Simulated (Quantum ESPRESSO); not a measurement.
The O K edge of atom 3 in SrMoO3 (Pm-3m), with 2 Mo at 2.04 Å (linear, site symmetry 4/mmm), was computed in 2 ways: excited-electron core hole (neutral cell) and no core hole. Program and functional: Quantum ESPRESSO XSpectra, PBEsol, Lorentzian half width 0.3 eV up to 4 eV, rising linearly to 2.5 eV at 25 eV; cells of 5 and 10 atoms (the run without a hole in the smaller).

Each run is counted from its own lowest empty level or Fermi level and scaled to a mean of 1 over its first 20 eV.

```csv
E (eV),run 1,run 2
-2.00,0.06,0.06
-1.25,0.10,0.10
-0.50,0.25,0.28
0.25,1.12,1.05
1.00,1.40,0.70
1.75,0.50,0.63
2.50,0.59,1.18
3.25,0.88,2.13
4.00,1.60,2.13
4.75,1.93,1.88
5.50,2.21,1.27
6.25,1.65,0.81
7.00,0.98,0.72
7.75,0.74,0.86
8.50,0.79,0.99
9.25,0.84,1.09
10.00,0.96,1.19
10.75,1.11,1.17
11.50,1.21,1.00
12.25,1.09,0.81
13.00,0.90,0.67
13.75,0.75,0.62
14.50,0.66,0.65
15.25,0.65,0.73
16.00,0.69,0.80
16.75,0.74,0.83
17.50,0.77,0.82
18.25,0.75,0.76
19.00,0.70,0.69
19.75,0.65,0.63
20.50,0.59,0.58
21.25,0.54,0.56
22.00,0.51,0.56
22.75,0.49,0.57
23.50,0.49,0.60
24.25,0.51,0.64
25.00,0.53,0.68
25.75,0.56,0.72
26.50,0.58,0.77
27.25,0.62,0.81
28.00,0.65,0.84
28.75,0.69,0.87
29.50,0.72,0.89
30.25,0.75,0.89
31.00,0.77,0.87
31.75,0.77,0.83
```

Which run is which?

Run 1: no core hole (area from −2 to 6 eV 8.2, main maxima 0.7 eV (1.89), 5.4 eV (2.22), 11.5 eV (1.21) and 17.6 eV (0.77)). Run 2: excited-electron core hole (neutral cell) (area from −2 to 6 eV 8.7, main maxima 0.1 eV (1.08), 3.6 eV (2.35), 10.3 eV (1.21) and 16.8 eV (0.84)). With each curve scaled to its own mean, the area from −2 to 6 eV with the hole is 8.7 against 8.2, and the centre of weight from −1 to 20 eV moves by -0.1 eV (first and strongest maxima below 20 eV: 0.7 eV (1.89), 5.4 eV (2.22) and 11.5 eV (1.21) without the hole, 0.1 eV (1.08), 3.6 eV (2.35) and 10.3 eV (1.21) with it); the shape changes all the same, by 40 % r.m.s.

Measured cost of this study's runs, whether or not they are used above (PBEsol, SrMoO3, cutoff 50 Ry), on shared hosts:

| program | run | atoms | k-mesh | core hole | hardware | wall time |
| --- | --- | --- | --- | --- | --- | --- |
| Quantum ESPRESSO's pw.x | SCF | 5 | 7×7×7 | – | 4 MPI ranks of Intel Xeon Platinum 8259CL at 2.50GHz (Skylake/Cascade Lake) | 33 s |
| Quantum ESPRESSO's xspectra.x | a stored spectrum broadened anew | 5 | 7×7×7 | – | 1 thread of Intel Xeon Platinum 8259CL at 2.50GHz (Skylake/Cascade Lake) | 10 s |
| Quantum ESPRESSO's pw.x | SCF | 10 | 6×6×6 | XCH | 4 MPI ranks of Intel Xeon Platinum 8259CL at 2.50GHz (Skylake/Cascade Lake) | 1.7 min |
| Quantum ESPRESSO's xspectra.x | a stored spectrum broadened anew | 10 | 7×7×7 | XCH | 1 thread of Intel Xeon Platinum 8259CL at 2.50GHz (Skylake/Cascade Lake) | 11 s |

Each time is that of one step. Some steps read the files of earlier runs, which need not all be listed here.

[Banner, clock and machine lines of the logs are left out without a mark of their own.]

[Logs are printed without paths, hosts, clocks, repeated set-up lines and the standing remarks that a program may print on its own settings, such as how far it seeks lower states.]

[Hosts, paths, dates, database ids (printed as entryN), source tags and the programs' standing remarks are cut or masked in the printed files.]

[Lists of maxima count a maximum above −3 eV only where it reaches 4 % of the highest in the window and stands out from its surroundings by 2 % of it (1.5 % where it reaches 55 %); shoulders and weaker maxima are passed over, and of the rest the first, up to two pre-edge ones and the few strongest are named.]

[This study's Quantum ESPRESSO runs used version 7.5.]
